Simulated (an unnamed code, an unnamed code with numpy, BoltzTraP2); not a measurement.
# PbSe (Clausthalite): hole mobility, acoustic against temperature, fitted and tested on a withheld row

System: PbSe (Clausthalite), 1 Pb and 1 Se in the cell, space group Fm-3m. Cell as run: a = 4.328, b = 4.328, c = 4.328 Å, angles 60.0, 60.0, 60.0°, 2 atoms. From the study “What limits the mobility in PbSe (Clausthalite)”.

Method: DFT PBEsol, scalar-relativistic, plane waves, PAW (unnamed code). Settings shared by all rows: cutoff 420 eV. The relaxation-time mobilities include in-scattering, computed again from the inputs after a first pass without it. The continuum model cannot tell whether a carrier traps itself on a few atoms, as holes do in many halides and oxides. Two models stand side by side: the polaron model dresses the carrier and counts polar modes alone, while the relaxation-time model keeps the bare mass and adds acoustic and impurity scattering, so their mobilities need not agree. Hellwarth's formula also reads low where kT is well under the phonon energy, by about 3kT/2ħω. These are closed-form models on parabolic, isotropic bands, good for trends.

Models at n = N_ionised = 1e16 cm^-3; no intervalley or optical deformation scattering.

The table, with one value held back:

| temperature (K) | hole mobility, acoustic (cm²/Vs) |
| --- | --- |
| 100 | 521000 |
| 150 | 284000 |
| 200 | 184000 |
| 300 | 100000 |
| 400 | 65200 |
| 500 | ? |
| 700 | 28200 |

**Question.** Fit the rows given and predict the hole mobility, acoustic at temperature = 500 K.

**Law.** Phonon-limited mobilities often follow a power of the temperature over a limited range, a straight line of ln μ against ln T. Only rows from 200 K up are used. In symbols, ln μ = c0 + c1 ln T, with hole mobility, acoustic in cm²/Vs.

**Fit.** Least squares on 4 rows: the means are 5.88617 for ln T and 11.242 for ln μ; the sums about the means are Sxx = 0.832076 and Sxy = -1.2452. So c1 = Sxy/Sxx = -1.4965 and c0 = 11.242 − c1 × 5.88617 = 20.051.

| temperature (K) | ln T | ln μ | computed | fit | computed − fit |
| --- | --- | --- | --- | --- | --- |
| 200 | 5.2983 | 12.1227 | 184000 | 183890.2 | 109.8 |
| 300 | 5.7038 | 11.5129 | 100000 | 100234.1 | -234.1 |
| 400 | 5.9915 | 11.0852 | 65200 | 65167.8 | 32.2 |
| 700 | 6.5511 | 10.2471 | 28200 | 28205.7 | -5.7 |

The exponent is c1 = -1.5, so μ goes as T^-1.5 over this range. This recovers the T^(−3/2) law that the deformation-potential formula has built in.

**Prediction.** At temperature = 500 K, ln T = 6.2146, the fit gives ln μ = 10.7509, so the law predicts 46669.7 cm²/Vs. The computed value is 46700 cm²/Vs, 30.3 above the prediction (0.1 % of it). The row lies between fitted rows, so this is an interpolation.

Wall times in the study that this comes from, which may hold more runs than are used here (PBEsol, PbSe, 2 atoms), all on 4 threads of Intel Xeon Platinum 8488C (Sapphire Rapids), shared host:

| program | run | k-mesh | cutoff | dense mesh | runs | wall time |
| --- | --- | --- | --- | --- | --- | --- |
| unnamed code | SCF | 6×6×6 | 420 eV | – | 1 | 1.9 s |
| unnamed code | SCF | 10×10×10 | 420 eV | – | 1 | 1.2 s |
| unnamed code | SCF, dense-mesh levels and bands, from a saved state | 10×10×10 | 420 eV | 18×18×18 | 1 | 4.4 s |
| unnamed code | SCF and states at listed k-points, from a saved state | 10×10×10 | 420 eV | – | 3 | 1.1 to 2.4 s each |
| BoltzTraP2 | BoltzTraP2 interpolation and integration | – | – | 18×18×18 | 1 | 7.8 s |
| unnamed code | SCF and states at listed k-points | 8×8×8 | 420 eV | – | 6 | 1.1 to 1.8 s each |
| unnamed code | SCF | 8×8×8 | 420 eV | – | 2 | 1.3 to 2.7 s each |
| unnamed code | DFPT phonons | 10×10×10 | 420 eV | – | 1 | 36 s |

[Hosts, paths, dates, database ids (printed as entryN), source tags and the programs' standing remarks are cut or masked in the printed files.]
